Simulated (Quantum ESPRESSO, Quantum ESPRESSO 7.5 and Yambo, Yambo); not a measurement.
# Mg2Si (Fm-3m): G0W0 with Yambo, start to end

How does a plane-wave GW calculation on Mg2Si (Fm-3m) run from the first input to the gap?

Calculated with Quantum ESPRESSO 7.5 and Yambo 5.3.0; PBE and many-body steps on it, plane waves.

## (1) The structure

The structure is cubic, space group Fm-3m (No. 225). The conventional cell has a = 6.350 Å, b = 6.350 Å, c = 6.350 Å, α = 90.00°, β = 90.00°, γ = 90.00°. Mg has 4 Si at 2.75 Å nearest. Si has 8 Mg at 2.75 Å nearest. Farther neighbours are not listed.

The cell and positions come from the Crystallography Open Database and are kept as given unless a step says otherwise.

## (2) Ground state

This step: Quantum ESPRESSO 7.5; DFT, PBE, plane waves, norm-conserving pseudopotentials.

The ground-state density comes first.

pw.in reads:

```
&control
  calculation = 'scf'
  prefix = 'x'
  outdir = 'o'
  pseudo_dir = 'pseudo'
/
&system
  ibrav = 0
  nat = 3
  ntyp = 2
  ecutwfc = 76.0
  nbnd = 17
  force_symmorphic = .true.
/
&electrons
  conv_thr = 1e-10
  electron_maxstep = 80
  mixing_beta = 0.5
/
ATOMIC_SPECIES
  Mg 24.305 Mg.upf
  Si 28.085 Si.upf
CELL_PARAMETERS angstrom
  -0.0000000000 3.1750000000 3.1750000000
  3.1750000000 -0.0000000000 3.1750000000
  3.1750000000 3.1750000000 -0.0000000000
ATOMIC_POSITIONS crystal
  Mg 0.2500000000 0.2500000000 0.2500000000
  Mg 0.7500000000 0.7500000000 0.7500000000
  Si 0.0000000000 0.0000000000 0.0000000000
K_POINTS automatic
  6 6 6 0 0 0
```

Started as:

```sh
OMP_NUM_THREADS=1 mpirun -n 4 pw.x -nk 4 -in pw.in > pw.out
```

What it wrote:

```text
Program PWSCF v.7.5 starts

     This program is part of the open-source Quantum ESPRESSO suite
     for quantum simulation of materials; please cite
         "P. Giannozzi et al., J. Phys.:Condens. Matter 21 395502 (2009);
         "P. Giannozzi et al., J. Phys.:Condens. Matter 29 465901 (2017);
         "P. Giannozzi et al., J. Chem. Phys. 152 154105 (2020);
     in publications or presentations arising from this work. More details at
     Message from routine setup:
     using ibrav=0 with symmetry is DISCOURAGED, use correct ibrav instead

     G-vector sticks info

     bravais-lattice index     =            0
     lattice parameter (alat)  =       8.4851  a.u.
     unit-cell volume          =     431.9742 (a.u.)^3
     number of atoms/cell      =            3
     number of atomic types    =            2
     number of electrons       =        24.00
     number of Kohn-Sham states=           17
     kinetic-energy cutoff     =      76.0000  Ry
     charge density cutoff     =     304.0000  Ry
     scf convergence threshold =      1.0E-10
     mixing beta               =       0.5000
     number of iterations used =            8  plain     mixing
     Exchange-correlation= PBE
                           (   1   4   3   4   0   0   0)

     celldm(1)=   8.485112  celldm(2)=   0.000000  celldm(3)=   0.000000
     celldm(4)=   0.000000  celldm(5)=   0.000000  celldm(6)=   0.000000

     crystal axes: (cart. coord. in units of alat)
               a(1) = (  -0.000000   0.707107   0.707107 )
               a(2) = (   0.707107  -0.000000   0.707107 )
               a(3) = (   0.707107   0.707107  -0.000000 )

     reciprocal axes: (cart. coord. in units 2 pi/alat)
               b(1) = ( -0.707107  0.707107  0.707107 )
               b(2) = (  0.707107 -0.707107  0.707107 )
               b(3) = (  0.707107  0.707107 -0.707107 )
     Pseudo is Norm-conserving, Zval = 10.0
     Generated using ONCVPSP code by D. R. Hamann
     Using radial grid of 1510 points,  4 beta functions with:
     Pseudo is Norm-conserving + core correction, Zval =  4.0
     Generated using ONCVPSP code by D. R. Hamann
     Using radial grid of 1510 points,  6 beta functions with:
     Mg               10.00    24.30500     Mg( 1.00)
     Si                4.00    28.08500     Si( 1.00)

     48 Sym. Ops., with inversion, found

   Cartesian axes

     site n.     atom                  positions (alat units)
         1        Mg     tau(   1) = (   0.3535534   0.3535534   0.3535534  )
         2        Mg     tau(   2) = (   1.0606602   1.0606602   1.0606602  )
         3        Si     tau(   3) = (   0.0000000   0.0000000   0.0000000  )

     number of k points=    16
                       cart. coord. in units 2pi/alat
        k(    1) = (   0.0000000   0.0000000   0.0000000), wk =   0.0092593
        k(    2) = (   0.1178511   0.1178511  -0.1178511), wk =   0.0740741
        k(    3) = (   0.2357023   0.2357023  -0.2357023), wk =   0.0740741
        k(    4) = (  -0.3535534  -0.3535534   0.3535534), wk =   0.0370370
        k(    5) = (   0.2357023   0.0000000  -0.0000000), wk =   0.0555556
        k(    6) = (   0.3535534   0.1178511  -0.1178511), wk =   0.2222222
        k(    7) = (  -0.2357023  -0.4714045   0.4714045), wk =   0.2222222
        k(    8) = (  -0.1178511  -0.3535534   0.3535534), wk =   0.2222222
        k(    9) = (   0.0000000  -0.2357023   0.2357023), wk =   0.1111111
        k(   10) = (   0.4714045   0.0000000  -0.0000000), wk =   0.0555556
     [... 4 further rows ...]
        k(   15) = (  -0.1178511  -0.3535534   0.5892557), wk =   0.2222222
        k(   16) = (  -0.7071068   0.2357023   0.0000000), wk =   0.1111111

     Dense  grid:    38781 G-vectors     FFT dimensions: (  48,  48,  48)

     Initial potential from superposition of free atoms

     starting charge      23.9978, renormalised to      24.0000
     Starting wfcs are   14 randomized atomic wfcs +    3 random wfcs

     per-process dynamical memory:    32.4 Mb

     Self-consistent Calculation

     iteration #  1     ecut=    76.00 Ry     beta= 0.50

     Threshold (ethr) on eigenvalues was too large:
     Diagonalizing with lowered threshold

     total energy              =    -246.05481017 Ry
     estimated scf accuracy    <       0.13670340 Ry

     iteration #  2     ecut=    76.00 Ry     beta= 0.50

     total energy              =    -246.07966411 Ry
     estimated scf accuracy    <       0.00524574 Ry

     iteration #  3     ecut=    76.00 Ry     beta= 0.50

     total energy              =    -246.07978566 Ry
     estimated scf accuracy    <       0.00130017 Ry

     iteration #  4     ecut=    76.00 Ry     beta= 0.50

     total energy              =    -246.07981387 Ry
     estimated scf accuracy    <       0.00001825 Ry

     iteration #  5     ecut=    76.00 Ry     beta= 0.50

     total energy              =    -246.07981792 Ry
     estimated scf accuracy    <       0.00000042 Ry

     iteration #  6     ecut=    76.00 Ry     beta= 0.50

     total energy              =    -246.07981798 Ry
     estimated scf accuracy    <       0.00000012 Ry

     iteration #  7     ecut=    76.00 Ry     beta= 0.50

     total energy              =    -246.07981801 Ry
     estimated scf accuracy    <          4.7E-09 Ry

     iteration #  8     ecut=    76.00 Ry     beta= 0.50

     total energy              =    -246.07981801 Ry
     estimated scf accuracy    <          3.1E-10 Ry

     iteration #  9     ecut=    76.00 Ry     beta= 0.50

     total energy              =    -246.07981801 Ry
     estimated scf accuracy    <          2.1E-10 Ry

     iteration # 10     ecut=    76.00 Ry     beta= 0.50

     End of self-consistent calculation

          k = 0.0000 0.0000 0.0000 (  4909 PWs)   bands (ev):

   -70.1138 -70.1107 -36.8900 -36.8900 -36.8900 -36.8756 -36.8756 -36.8756
    -3.2564   5.8639   5.8639   5.8639   7.7251   8.4277   8.4277   8.4277
    12.3402

          k = 0.1179 0.1179-0.1179 (  4834 PWs)   bands (ev):

   -70.1136 -70.1109 -36.8890 -36.8888 -36.8888 -36.8765 -36.8764 -36.8764
    -3.0084   4.1571   5.6161   5.6161   7.7811   8.8332   8.8332   9.6747
    10.7714

          k = 0.2357 0.2357-0.2357 (  4813 PWs)   bands (ev):

   -70.1130 -70.1115 -36.8865 -36.8863 -36.8863 -36.8789 -36.8789 -36.8789
    -2.3475   2.1103   5.2837   5.2837   7.2990   8.6822   8.6822  11.0727
    11.6509

          k =-0.3536-0.3536 0.3536 (  4850 PWs)   bands (ev):

     [... further k-points ...]

     highest occupied, lowest unoccupied level (ev):     5.8639    6.0666

!    total energy              =    -246.07981801 Ry
     estimated scf accuracy    <          4.1E-12 Ry

     The total energy is the sum of the following terms:
     one-electron contribution =    -192.31397285 Ry
     hartree contribution      =      92.43670466 Ry
     xc contribution           =     -34.81811872 Ry
     ewald contribution        =    -111.38443110 Ry

     convergence has been achieved in  10 iterations

     XML data file, charge density, pseudopotentials, collected wavefunctions

=------------------------------------------------------------------------------=
   JOB DONE.
=------------------------------------------------------------------------------=
```

Run time: 5.6 s. Hardware: 4 MPI ranks of Arm Neoverse V2, shared host; peak memory 0.28 GiB.

This step gave:

```yaml
total_energy: -3348.0865 eV
gap: 0.2028 eV
k_of_the_valence_top: 0, 0, 0
k_of_the_conduction_bottom: 0, -0.5, -0.5
least_direct_gap: 1.861 eV
```

The gap is indirect, with the least direct gap 1.66 eV higher.

## (3) Bands along the symmetry lines

Levels along a band path, at the cheap level, show where the edges lie and whether the meshes to come will hold them.

pw.in reads:

```
&control
  calculation = 'bands'
  prefix = 'x'
  outdir = 'o'
  pseudo_dir = 'pseudo'
/
&system
  ibrav = 0
  nat = 3
  ntyp = 2
  ecutwfc = 76.0
  nbnd = 18
  force_symmorphic = .true.
/
&electrons
  conv_thr = 1e-9
  electron_maxstep = 80
  diago_full_acc = .true.
  diago_thr_init = 5e-6
/
ATOMIC_SPECIES
  Mg 24.305 Mg.upf
  Si 28.085 Si.upf
CELL_PARAMETERS angstrom
  -0.0000000000 3.1750000000 3.1750000000
  3.1750000000 -0.0000000000 3.1750000000
  3.1750000000 3.1750000000 -0.0000000000
ATOMIC_POSITIONS crystal
  Mg 0.2500000000 0.2500000000 0.2500000000
  Mg 0.7500000000 0.7500000000 0.7500000000
  Si 0.0000000000 0.0000000000 0.0000000000
K_POINTS crystal
  50
  0.00000000 0.00000000 0.00000000 1
  0.06250000 0.00000000 0.06250000 1
  0.12500000 0.00000000 0.12500000 1
  0.18750000 0.00000000 0.18750000 1
  0.25000000 0.00000000 0.25000000 1
  0.31250000 0.00000000 0.31250000 1
  0.37500000 0.00000000 0.37500000 1
  0.43750000 0.00000000 0.43750000 1
  0.50000000 0.00000000 0.50000000 1
  0.51562500 0.03125000 0.51562500 1
  0.53125000 0.06250000 0.53125000 1
  0.54687500 0.09375000 0.54687500 1
  0.56250000 0.12500000 0.56250000 1
  0.57812500 0.15625000 0.57812500 1
  0.59375000 0.18750000 0.59375000 1
  0.60937500 0.21875000 0.60937500 1
  0.62500000 0.25000000 0.62500000 1
  0.37500000 0.37500000 0.75000000 1
  0.32812500 0.32812500 0.65625000 1
  0.28125000 0.28125000 0.56250000 1
  0.23437500 0.23437500 0.46875000 1
  0.18750000 0.18750000 0.37500000 1
  0.14062500 0.14062500 0.28125000 1
  0.09375000 0.09375000 0.18750000 1
  0.04687500 0.04687500 0.09375000 1
  0.00000000 0.00000000 0.00000000 1
  0.06250000 0.06250000 0.06250000 1
  0.12500000 0.12500000 0.12500000 1
  0.18750000 0.18750000 0.18750000 1
  0.25000000 0.25000000 0.25000000 1
  0.31250000 0.31250000 0.31250000 1
  0.37500000 0.37500000 0.37500000 1
  0.43750000 0.43750000 0.43750000 1
  0.50000000 0.50000000 0.50000000 1
  0.50000000 0.46875000 0.53125000 1
  0.50000000 0.43750000 0.56250000 1
  0.50000000 0.40625000 0.59375000 1
  0.50000000 0.37500000 0.62500000 1
  0.50000000 0.34375000 0.65625000 1
  0.50000000 0.31250000 0.68750000 1
  0.50000000 0.28125000 0.71875000 1
  0.50000000 0.25000000 0.75000000 1
  0.50000000 0.21875000 0.71875000 1
  0.50000000 0.18750000 0.68750000 1
  0.50000000 0.15625000 0.65625000 1
  0.50000000 0.12500000 0.62500000 1
  0.50000000 0.09375000 0.59375000 1
  0.50000000 0.06250000 0.56250000 1
  0.50000000 0.03125000 0.53125000 1
  0.50000000 0.00000000 0.50000000 1
```

What it wrote:

```text
[banner, memory and clock lines left out]
Program PWSCF v.7.5 starts

     Atomic positions and unit cell read from directory:
     o/x.save/

     Message from routine setup:
     using ibrav=0 with symmetry is DISCOURAGED, use correct ibrav instead

     G-vector sticks info

     bravais-lattice index     =            0
     lattice parameter (alat)  =       8.4851  a.u.
     unit-cell volume          =     431.9742 (a.u.)^3
     number of atoms/cell      =            3
     number of atomic types    =            2
     number of electrons       =        24.00
     number of Kohn-Sham states=           18
     kinetic-energy cutoff     =      76.0000  Ry
     charge density cutoff     =     304.0000  Ry
     Exchange-correlation= PBE
                           (   1   4   3   4   0   0   0)

     celldm(1)=   8.485112  celldm(2)=   0.000000  celldm(3)=   0.000000
     celldm(4)=   0.000000  celldm(5)=   0.000000  celldm(6)=   0.000000

     crystal axes: (cart. coord. in units of alat)
               a(1) = (  -0.000000   0.707107   0.707107 )
               a(2) = (   0.707107  -0.000000   0.707107 )
               a(3) = (   0.707107   0.707107  -0.000000 )

     reciprocal axes: (cart. coord. in units 2 pi/alat)
               b(1) = ( -0.707107  0.707107  0.707107 )
               b(2) = (  0.707107 -0.707107  0.707107 )
               b(3) = (  0.707107  0.707107 -0.707107 )
     Pseudo is Norm-conserving, Zval = 10.0
     Generated using ONCVPSP code by D. R. Hamann
     Using radial grid of 1510 points,  4 beta functions with:
     Pseudo is Norm-conserving + core correction, Zval =  4.0
     Generated using ONCVPSP code by D. R. Hamann
     Using radial grid of 1510 points,  6 beta functions with:
     Mg               10.00    24.30500     Mg( 1.00)
     Si                4.00    28.08500     Si( 1.00)

     48 Sym. Ops., with inversion, found

   Cartesian axes

     site n.     atom                  positions (alat units)
         1        Mg     tau(   1) = (   0.3535534   0.3535534   0.3535534  )
         2        Mg     tau(   2) = (   1.0606602   1.0606602   1.0606602  )
         3        Si     tau(   3) = (   0.0000000   0.0000000   0.0000000  )

     number of k points=    50
                       cart. coord. in units 2pi/alat
        k(    1) = (   0.0000000   0.0000000   0.0000000), wk =   0.0400000
        k(    2) = (   0.0000000   0.0883883   0.0000000), wk =   0.0400000
        k(    3) = (   0.0000000   0.1767767   0.0000000), wk =   0.0400000
[...]
[... 38 further rows ...]
        k(   49) = (   0.0441942   0.7071068   0.0000000), wk =   0.0400000
        k(   50) = (   0.0000000   0.7071068   0.0000000), wk =   0.0400000

     Dense  grid:    38781 G-vectors     FFT dimensions: (  48,  48,  48)

     The potential is recalculated from file :
     o/x.save/charge-density

     Starting wfcs are   14 randomized atomic wfcs +    4 random wfcs

     Band Structure Calculation

     End of band structure calculation

          k = 0.0000 0.0000 0.0000 (  4909 PWs)   bands (ev):

   -70.1138 -70.1107 -36.8900 -36.8900 -36.8900 -36.8756 -36.8756 -36.8756
    -3.2564   5.8639   5.8639   5.8639   7.7251   8.4277   8.4277   8.4277
    11.5363  11.5363

          k = 0.0000 0.0884 0.0000 (  4865 PWs)   bands (ev):

   -70.1138 -70.1108 -36.8900 -36.8900 -36.8890 -36.8761 -36.8755 -36.8755
[...]
10.9482  11.5931

          k = 0.0000 0.1768 0.0000 (  4841 PWs)   bands (ev):

[...]
10.1448  11.7634

          k =-0.0000 0.2652 0.0000 (  4837 PWs)   bands (ev):

[...]
k = 0.0000 0.4419-0.0000 (  4829 PWs)   bands (ev):

[...]
k =-0.0000 0.5303 0.0000 (  4840 PWs)   bands (ev):

[...]
k = 0.0000 0.6187-0.0000 (  4828 PWs)   bands (ev):

[...]
k = 0.4640 0.4640-0.0000 (  4826 PWs)   bands (ev):

[...]
k = 0.3315 0.3315-0.0000 (  4828 PWs)   bands (ev):

[...]
k = 0.3094 0.7071-0.0000 (  4838 PWs)   bands (ev):

[...]
k = 0.2210 0.7071-0.0000 (  4836 PWs)   bands (ev):

[...]
k = 0.1768 0.7071-0.0000 (  4840 PWs)   bands (ev):

[...]
k = 0.0442 0.7071 0.0000 (  4834 PWs)   bands (ev):

[...]
13.8208  14.2761

          k = 0.0000 0.7071 0.0000 (  4824 PWs)   bands (ev):

   -70.1128 -70.1118 -36.8937 -36.8915 -36.8915 -36.8738 -36.8738 -36.8723
    -1.2661   1.4251   3.9164   3.9164   6.0666   6.2711  13.8012  13.8012
    14.2737  14.2737

     XML data file, pseudopotentials, collected wavefunctions
```

The job ended after 5 s (4 MPI ranks; peak memory 0.24 GiB; 20 s of CPU time).

Numbers from this step:

| Quantity | Value |
| --- | --- |
| gap | 0.2027 eV |
| k of the valence top | 0, 0, 0 |
| k of the conduction bottom | 0.5, 0, 0.5 |
| least direct gap | 1.861 eV |

The gap is 0.203 eV, as in the run before at this level.

The electronic bands at the labelled points (eV, zero at the top of the highest filled band):

| point | band 9 | band 10 | band 11 | band 12 | band 13 | band 14 | band 15 | band 16 |
| --- | --- | --- | --- | --- | --- | --- | --- | --- |
| Γ | -9.12 | 0.00 | 0.00 | 0.00 | 1.86 | 2.56 | 2.56 | 2.56 |
| halfway | -8.39 | -2.42 | -1.26 | -1.26 | 1.22 | 1.79 | 4.80 | 4.80 |
| X | -7.13 | -4.44 | -1.95 | -1.95 | 0.20 | 0.41 | 7.94 | 7.94 |
| halfway | -7.12 | -4.33 | -2.60 | -1.87 | 0.39 | 1.26 | 7.04 | 7.29 |
| U | -7.15 | -4.01 | -3.44 | -1.63 | 0.70 | 2.98 | 5.86 | 6.08 |
| jump to K | -7.15 | -4.01 | -3.44 | -1.63 | 0.70 | 2.98 | 5.86 | 6.08 |
| halfway | -8.32 | -2.90 | -1.97 | -0.39 | 2.37 | 3.38 | 3.46 | 3.79 |
| Γ | -9.12 | 0.00 | 0.00 | 0.00 | 1.86 | 2.56 | 2.56 | 2.56 |
| halfway | -8.58 | -2.79 | -0.43 | -0.43 | 1.65 | 3.02 | 3.02 | 4.82 |
| L | -7.69 | -4.76 | -0.70 | -0.70 | 1.25 | 2.55 | 2.55 | 5.01 |
| halfway | -7.43 | -4.38 | -2.49 | -1.47 | 2.16 | 2.40 | 4.51 | 5.07 |
| W | -7.08 | -3.60 | -3.60 | -2.66 | 2.67 | 3.57 | 3.57 | 3.90 |
| halfway | -7.11 | -4.23 | -2.66 | -2.37 | 1.17 | 1.50 | 5.87 | 6.01 |
| X | -7.13 | -4.44 | -1.95 | -1.95 | 0.20 | 0.41 | 7.94 | 7.94 |

The electronic bands as a text plot (rows in eV, shown from -8.0 to 3.9 only):

```
    3.7 |                     +++++++                +   ++
    3.2 |  ++             +     +++      ++++       +   ++ +
    2.7 |+++++           +       ++++++++++  +++++++   + ++++
    2.2 | +++                 +++  +++  +++         +++++   +
    1.7 |+   +++        +   ++        ++   ++++   +++        +
    1.2 |     ++++     +   +                   +++           ++
    0.7 |       +++++ +  ++                                   +++
    0.2 |*         ++++++            ****                       +
   -0.3 | ***                   ******  *****
   -0.8 |  ***              ****   **        ********
   -1.3 |     **           *     ****    **         ***
   -1.8 |    *  ***********     *          *         * *        *
   -2.3 |     **      *          **                   * **   ***
   -2.8 |              **     ***           *          *  ****
   -3.3 |       **       ** ****                        ** **
   -3.8 |         *       ****               **         *****
   -4.3 |          *******                     *      **     ****
   -4.8 |                                       ******
   -5.3 |
   -5.8 |
   -6.3 |
   -6.8 |
   -7.3 |          *********                          ***********
   -7.8 |         *         ****                ******
         Γ           X  U|K            Γ         L        W     X
```

[end of part 1 of 3]

[Paths, hosts, dates, memory and timing lines, banners, echoed tables and standing remarks are left out of the program output.]

[Logs are printed without paths, hosts, clocks, repeated set-up lines and the standing remarks that a program may print on its own settings, such as how far it seeks lower states.]

[Runs of the session that timed out or met a known fault of the program may be left out.]

[Hosts, paths, dates, database ids (printed as entryN), source tags and the programs' standing remarks are cut or masked in the printed files.]
